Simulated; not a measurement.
# Vibrations at H_i in LiBr (Fm-3m)

Aim: the vibrational modes that H_i brings to LiBr (Fm-3m) at charge +1. Model: a cell of 250 host atoms with 1 H put in, relaxed beforehand.

Method: plane-wave PAW DFT, PBE; finite-displacement force constants among the atoms nearest to a defect, the others at rest.

## (1) The structure

The cell holds 251 atoms: 125 Li, 125 Br and 1 H. Cell: a = 19.477 Å, b = 19.477 Å, c = 19.477 Å, α = 60.0°, β = 60.0°, γ = 60.0°. It derives from LiBr (space group Fm-3m). Nearest the centre at fractional (0.450, 0.550, 0.550): Br126 at 1.22 Å, H251 at 1.37 Å, Li137 at 1.73 Å, Br136 at 2.86 Å, Br86 at 3.07 Å, Br128 at 3.08 Å, Br78 at 3.15 Å, Li135 at 3.19 Å. The cell carries charge +1.

The cell's shortest repeat is 19.5 Å.

## (2) Vibrational modes, charge +1

Forces under small displacements give the force constants. A mode that lives on the defect needs only the atoms around it, at up to six displacements each.

The 5 atoms nearest to the defect's light atom are displaced in turn, the others stay at rest.

Input file phon.qp1/input.yaml:

```yaml
crystal:
  lattice:
    - [0.0, 13.77220111, 13.77220111]
    - [13.77220111, 0.0, 13.77220111]
    - [13.77220111, 13.77220111, 0.0]
  atoms:
    - { symbol: Li, position: [-0.00012878719, -1.56506e-05, 0.00031583359] }
    - { symbol: Br, position: [0.09996767216, 0.0996142636, 0.10041528497] }
[... 73 atom lines left out ...]
    - { symbol: Br, position: [0.30157231663, 0.49971882134, 0.50155926593] }
[... 1 atom line left out ...]
    - { symbol: Br, position: [0.29685713922, 0.49762755127, 0.70331180593] }
[... 5 atom lines left out ...]
    - { symbol: Br, position: [0.29976892856, 0.70023205843, 0.3002047388] }
[... 1 atom line left out ...]
    - { symbol: Br, position: [0.29907402618, 0.69934487984, 0.50207660305] }
    - { symbol: Li, position: [0.19693188014, 0.60045649334, 0.60053874352] }
    - { symbol: Br, position: [0.2968364808, 0.70208258317, 0.70332949691] }
    - { symbol: Li, position: [0.19450659254, 0.59985323204, 0.80566896629] }
[... 6 atom lines left out ...]
    - { symbol: Br, position: [0.30157332356, 0.8969830277, 0.50155487437] }
    - { symbol: Li, position: [0.19695536808, 0.80190038506, 0.60053134517] }
[... 18 atom lines left out ...]
    - { symbol: Br, position: [0.49986437285, 0.30409293127, 0.50031142434] }
[... 1 atom line left out ...]
    - { symbol: Br, position: [0.49861070768, 0.30270089414, 0.69859058981] }
[... 5 atom lines left out ...]
    - { symbol: Br, position: [0.50111880779, 0.49972274538, 0.30200773142] }
    - { symbol: Li, position: [0.40000652953, 0.39996068338, 0.40045524568] }
    - { symbol: Br, position: [0.49985952623, 0.51157655453, 0.50028637538] }
    - { symbol: Li, position: [0.39032080268, 0.39183581212, 0.60984639907] }
    - { symbol: Br, position: [0.49809120773, 0.50033469138, 0.70107436763] }
    - { symbol: Li, position: [0.39965347031, 0.39770957308, 0.80328387157] }
[... 4 atom lines left out ...]
    - { symbol: Br, position: [0.50164876078, 0.69934514311, 0.29950642516] }
    - { symbol: Li, position: [0.39516335453, 0.60481420581, 0.39560709344] }
    - { symbol: Br, position: [0.49985071139, 0.68803254459, 0.50028526103] }
    - { symbol: Li, position: [0.3769355781, 0.59985241951, 0.6232727557] }
    - { symbol: Br, position: [0.49861263222, 0.6999342366, 0.69859030232] }
    - { symbol: Li, position: [0.39964977685, 0.59921354958, 0.80326456455] }
[... 5 atom lines left out ...]
    - { symbol: Li, position: [0.39519919263, 0.80420573586, 0.39563283444] }
[... 1 atom line left out ...]
    - { symbol: Li, position: [0.3903504528, 0.80784266462, 0.60981524454] }
[... 18 atom lines left out ...]
    - { symbol: Br, position: [0.69814682034, 0.30270254212, 0.49905306217] }
    - { symbol: Li, position: [0.59973519573, 0.2002368915, 0.60018207267] }
    - { symbol: Br, position: [0.69996771971, 0.30004109945, 0.70040423255] }
[... 5 atom lines left out ...]
    - { symbol: Br, position: [0.70285947969, 0.49763198284, 0.29730538942] }
    - { symbol: Li, position: [0.60938702499, 0.39184576536, 0.39077778768] }
    - { symbol: Br, position: [0.70062781012, 0.50034581639, 0.49852587647] }
    - { symbol: Li, position: [0.60456462049, 0.39541087367, 0.60501185089] }
[... 7 atom lines left out ...]
    - { symbol: Li, position: [0.62281589561, 0.59988342242, 0.37735522297] }
[... 1 atom line left out ...]
    - { symbol: Li, position: [0.60455293553, 0.59487087569, 0.60497772966] }
[... 63 atom lines left out ...]
    - { symbol: H, position: [0.49984678196, 0.59973980283, 0.500282218] }
  host:
    repeats: [5, 5, 5]
    atoms:
      - { symbol: Li, position: [0.0, 0.0, 0.0] }
      - { symbol: Br, position: [0.5, 0.5, 0.5] }
total_charge: 1
basis:
  ecutwfc: 420
  xc_grid: 2
hamiltonian:
  xc: pbe
kpoints:
  mp_grid: { grid: [1, 1, 1] }
scf:
  occupations: { method: fermi_dirac, width: 0.01 }
  max_iter: 100
output: {}
checkpoint:
  read: "../qp1.relax_smeared.run"
  write: "../phon.qp1.run"
  compress: false
  write_wavefunctions: false
  write_every: 100000
phonons:
  supercell: [1, 1, 1]
  displaced_sites: [125, 135, 136, 184, 250]
```

Run with:

```bash
dft run input.yaml --threads 4 --pin off --max-ram 15073MiB --backend cpu --events-out ev --progress --plain --runs-dir out
```

Numbers of over 12 decimals in the logs are rounded to 6 here.

Output:

```text
[... repeated set-up lines and file paths are left out, and long positions are rounded to six places ...]
Engine: dft, aarch64-unknown-linux-gnu
Pseudopotentials: kind: paw
Pseudopotential: Li, paw, valence charge 3, recommended cutoff 420 eV (normal), Li.paw
Pseudopotential: Br, paw, valence charge 7, recommended cutoff 420 eV (normal), Br.paw
Pseudopotential: H, paw, valence charge 1, recommended cutoff 420 eV (normal), H.paw
Functional definition: PBE
  parameter kappa = 0.804
  parameter beta = 0.066725
  exchange = pbe_x(kappa = kappa, mu = beta*pi^2/3)
  correlation = pbe_c(beta = beta)
Crystal: 251 atoms, lattice volume = 5224.444 Å³
Basis set: ecut = 420 eV, 101987 PW (Γ), exchange–correlation on 270×270×270 points (8 copies of the dense FFT grid, shifted against one another)
Bands: 876, of which v1, the nominal top of the filled ones, is band 625 counted from 1 (624 counted from 0)
Symmetry: 1 space group operations
k-points: 1
Non-local potential: Li, projectors of the file, l = 0: 3, l = 1: 2, l = 2: 1
Non-local potential: Br, projectors of the file, l = 0: 2, l = 1: 2, l = 2: 2
Non-local potential: H, projectors of the file, l = 0: 2, l = 1: 1
PAW form: soft (Blöchl's): semilocal exchange-correlation on the pseudo side does not see the compensation charge
PAW one-centre angular grid: Li, 110 points (default); XC on 64 Gauss nodes
PAW one-centre angular grid: Br, 110 points (default); XC on 64 Gauss nodes
PAW one-centre angular grid: H, 110 points (default); XC on 64 Gauss nodes
Initial density: read from a saved state, or passed on in memory by an earlier SCF of this step, an earlier step, the calling program or the single point that the run made first
Initial wavefunctions: those read from a saved state, or passed on in memory by an earlier step or the calling program
Functional: x = pbe(κ = 0.804, μ = 0.219515), c = pbe(β = 0.066725)
iter 1 solved again at ethr=1.00e-12 eV; its pass at ethr=3.10e-3 eV (dr2=8.18e-9 eV) is discarded
SCF iter   1: F=—  HF=-373888.167265 eV  |F-HF|=—  |Δ(HF+E_count)|=         —  Δρ=4.09e-7  dr2=8.18e-9  ethr=1.00e-12  ⟨swp⟩=3.0  Hψ=3061  notcnv=0
preconditioner: auto → Resta (q_TF=auto, 2.150 Å⁻¹)  ε∞=2.9  [insulator: Δε(μ)=4.643 eV  Ē_g=11.741 eV  σ=0.010 eV  W_gap=1.00  n_scr=892 (ndim 8)  ℏωp=16.2 eV  f_vac=0.000  D(μ)=0.00/eV (n_scr^D=0)  ε∞_Penn≈2.9]
SCF iter   2: F=—  HF=-373888.167265 eV  |F-HF|=—  |Δ(HF+E_count)|=   5.70e-9  Δρ=2.47e-7  dr2=3.06e-9  ethr=1.00e-12  ⟨swp⟩=2.0  Hψ=879  notcnv=0
SCF iter   3: F=—  HF=-373888.167265 eV  |F-HF|=—  |Δ(HF+E_count)|=   4.42e-9  Δρ=3.19e-8  dr2=9.34e-11  ethr=1.00e-12  ⟨swp⟩=2.0  Hψ=1186  notcnv=0
SCF iter   4: F=-373888.167265 eV  HF=-373888.167265 eV  |F-HF|=5.82e-11  |Δ(HF+E_count)|=  5.82e-11  Δρ=7.55e-9  dr2=2.95e-12  ethr=1.00e-12  ⟨swp⟩=4.0  Hψ=2298  notcnv=0
SCF 1 converged in 4 iterations: F = -373888.167265 eV  dr2 = 2.95e-12
[...]
SCF 2 converged in 7 iterations: F = -373888.167259 eV  dr2 = 1.06e-12
[...]
SCF 3 converged in 9 iterations: F = -373888.167259 eV  dr2 = 7.29e-13
[...]
SCF 4 converged in 7 iterations: F = -373888.167263 eV  dr2 = 9.98e-13
[...]
SCF 5 converged in 9 iterations: F = -373888.167263 eV  dr2 = 6.06e-13
[...]
SCF 6 converged in 7 iterations: F = -373888.167259 eV  dr2 = 9.56e-13
[...]
SCF 7 converged in 9 iterations: F = -373888.167259 eV  dr2 = 6.84e-13
[...]
SCF 8 converged in 7 iterations: F = -373888.167258 eV  dr2 = 2.88e-12
[...]
SCF 9 converged in 10 iterations: F = -373888.167256 eV  dr2 = 5.13e-14
[...]
SCF 10 converged in 7 iterations: F = -373888.167261 eV  dr2 = 7.34e-13
[...]
SCF 11 converged in 10 iterations: F = -373888.167260 eV  dr2 = 7.25e-14
[...]
SCF 12 converged in 7 iterations: F = -373888.167259 eV  dr2 = 2.89e-12
[...]
SCF 13 converged in 10 iterations: F = -373888.167255 eV  dr2 = 5.30e-14
[...]
SCF 14 converged in 7 iterations: F = -373888.167234 eV  dr2 = 9.28e-13
[...]
SCF 27 converged in 9 iterations: F = -373888.167260 eV  dr2 = 6.80e-13
[...]
SCF 28 converged in 7 iterations: F = -373888.167263 eV  dr2 = 1.00e-12
[...]
SCF 29 converged in 9 iterations: F = -373888.167262 eV  dr2 = 6.33e-13
[...]
SCF 30 converged in 7 iterations: F = -373888.167259 eV  dr2 = 1.07e-12
[...]
SCF 31 converged in 9 iterations: F = -373888.167259 eV  dr2 = 7.80e-13
SCF converged after 4 iterations
Free energy (F): -373888.167265 eV
Harris-Foulkes:  -373888.167265 eV  (|F-HF|=5.82e-11)
Internal energy: -373888.167265 eV  (E = F + TS)
E sigma→0 (E₀):  -373888.167265 eV
Fermi energy:    4.341033 eV
--- Per-component energies (eV) ---
  E_band       = -12809.937060
  E_kinetic    = 19452.647898
  E_local      = -39160.967531  (includes V_loc(G=0)·N_el)
  E_nonlocal   = 4637.558992
  E_hartree    = 10045.501583
  E_xc         = -34491.258962
  E_vxc        = -14787.077176  (∫ρ·V_xc dr)
  E_paw        = -283453.425699  (= ΣΔE_a)
  E_vpaw       = -3043.101954  (= ΣTr[D̂ρ^β])
  E_aug_tail   = -0.000450  (compensation charges beyond the density's cutoff)
  E_ewald      = -50918.223096
  E_smearing   = -0.000000  (= −TS)
  E_closure    = -0.000000  (closes the sum)
  E_deformation_potential = 10.527745  (in the stress; not in F)
  Σ components = -373888.167265   (vs F -373888.167265, Δ=0.00e0)
--- Forces (eV/Å), atoms counted from 1 ---
  atom   1  Li     0.00005972    -0.00022945     0.00007124
  atom   2  Br    -0.00010921     0.00015825    -0.00018858
  [... 75 atoms left out ...]
  atom  78  Br    -0.00000623    -0.00015587    -0.00012312
  [... 7 atoms left out ...]
  atom  86  Br    -0.00022513     0.00037862    -0.00005683
  [... 39 atoms left out ...]
  atom 126  Br     0.00730121    -0.00016667     0.00681921
  atom 127  Li     0.00027981     0.00011737     0.00014962
  atom 128  Br     0.00021487     0.00004080    -0.00007123
  [... 6 atoms left out ...]
  atom 135  Li    -0.00004977    -0.00005592     0.00000395
  atom 136  Br    -0.00690868     0.00012206    -0.00714655
  atom 137  Li     0.00018761     0.00015905    -0.00015904
  [... 39 atoms left out ...]
  atom 177  Li     0.00025793     0.00013340     0.00019018
  [... 73 atoms left out ...]
  atom 251  H      0.00047103     0.00025414     0.00066043
  max |Σ_I F_I| component: 3.29e-5 eV/Å
--- Band table (eV) ---
  k-point 0: bands = ["-42.5327", "-42.5323", "-42.4637", "-42.4636", [... 868 left out ...] "10.7616", "10.7628", "10.7801", "10.7847"]
--- Phonons: 30 displaced members + reference (amplitude 0.0025 Å, Σ member SCF iterations 249) ---
  symmetry images taken by strict's conditions (phonons.symmetry_images: auto; settled by no image being taken that strict refuses)
  force constants formed among 5 of 251 sites (Br 125, Br 135, Li 136, Li 184, H 250); the other 246 at rest. The modes move the named sites alone.
  the frequencies, the zero-point energy and the sums are of the block with the acoustic sum rule laid on its rows. Row sums over every site: 7.2e-5 eV/Å² at the most
  transpose residual: 1.4e-5 eV/Å²
  largest component of a force at the reference: 7.3e-3 eV/Å on a named site, 1.2e-3 eV/Å on a site at rest
  frequencies among the named sites at Γ of the cell (cm⁻¹): 48.16 71.25 73.19 75.62 75.88 155.25 161.07 198.45 248.32 256.32 270.22 278.17 647.67 774.13 911.54
  unstable modes among the named sites: 0
  frequencies as built, with no sum rule (cm⁻¹): 48.16 71.25 73.19 75.62 75.88 155.25 161.06 198.45 248.32 256.31 270.21 278.17 647.67 774.14 911.53
  zero-point energy: 0.263171 eV/cell   skipped modes (ω ≤ 0): 0
  not written: the harmonic force-constant file, the file of eigenvectors (these modes' are written with the force constants), the density of states and the dispersion, which are of every site
```

Wall time 79 min (4 threads of Arm Neoverse V2, shared host); peak memory 9.9 GiB.

Reading the cycles: dr2 is the Hartree energy of the density residual (eV), the measure of convergence; HF is the Harris–Foulkes estimate of the energy, which meets the free energy F at convergence.

Frequencies (cm⁻¹): 48, 71, 73, 76, 76, 155, 161, 198, 248, 256, 270, 278, 648, 774, 912.

The highest modes, neighbours within 0.3 cm⁻¹ together, with the atoms that hold the largest share of the mass-weighted motion:

```
mode (cm⁻¹)  modes   mostly on  share
        912      1        H251   0.97
        774      1        H251   0.99
        648      1        H251   0.99
        278      1  2 Li atoms   1.00
        270      1  2 Li atoms   1.00
        256      1  2 Li atoms   0.98
        248      1  2 Li atoms   0.99
        198      1  2 Br atoms   1.00
        161      1  2 Li atoms   1.00
        155      1  2 Li atoms   1.00
         76      2  2 Br atoms   1.00
```

Displacements in the mode at 912 cm⁻¹, the longest set to 1:

```
 atom     x     y     z
 H251  0.71  0.00  0.71
Li185  0.03  0.00  0.03
Li137  0.03  0.00  0.03
```

The same force constants with one atom's mass changed (harmonic; one of equivalent atoms and modes; a selection: the three modes with most weight on each atom were tried, and rows pass where the shift fits the atom's share). 0.113 u is the muon, whose zero-point motion makes the harmonic value poor.

```
atom  mass (u)  new mass (u)  mode (cm⁻¹)  with the new mass (cm⁻¹)  old over new
H251     1.008         0.113          912                      2684         0.340
H251     1.008         0.113          774                      2294         0.337
H251     1.008         0.113          648                      1925         0.337
H251     1.008         2.014          912                       655         1.392
H251     1.008         2.014          774                       552         1.403
H251     1.008         2.014          648                       460         1.408
H251     1.008         3.016          912                       544         1.676
H251     1.008         3.016          774                       455         1.701
H251     1.008         3.016          648                       377         1.717
```

## (3) Outcome

| Property | Result |
| --- | --- |
| atoms displaced | 5 |
| highest modes | 912, 774, 648, 278 cm⁻¹ |
| highest mode lies on | H251, share 0.97 |

The highest mode among the displaced atoms lies at 912 cm⁻¹, with a share of 0.97 on H251. More than 3 % above the host's highest zone-centre mode (321 cm⁻¹, from a linear-response run of the host's unit cell, which may be at another functional or a lower cutoff, so it is good to some per cent) lie 912 cm⁻¹ (H251), 774 cm⁻¹ (H251), 648 cm⁻¹ (H251). A mode above the host's spectrum can't spread into the crystal, and holding atoms can only lower the highest mode, so that one is local unless the host has higher modes off the zone centre. In the relaxed cell the nearest neighbours of H251 are Br126 at 1.72 Å, Br136 at 1.72 Å and Li185 at 2.39 Å. Deuterium moves the 912 cm⁻¹ mode to 655 cm⁻¹, a ratio of 1.392 against √2 = 1.414 for a hydrogen on a fixed wall. Limits: harmonic modes at zero temperature, the far atoms held, one cell of 251 atoms sampled at the zone centre, and PBE's own bond lengths, which move frequencies by a few per cent.

[Logs are printed without paths, hosts, clocks, repeated set-up lines and the standing remarks that a program may print on its own settings, such as how far it seeks lower states.]

[Hosts, paths, dates, database ids (printed as entryN), source tags and the programs' standing remarks are cut or masked in the printed files.]

[For some hosts the program warned that the k-mesh of the response run may be too coarse for force constants and the static dielectric constant; such warnings are not shown here.]
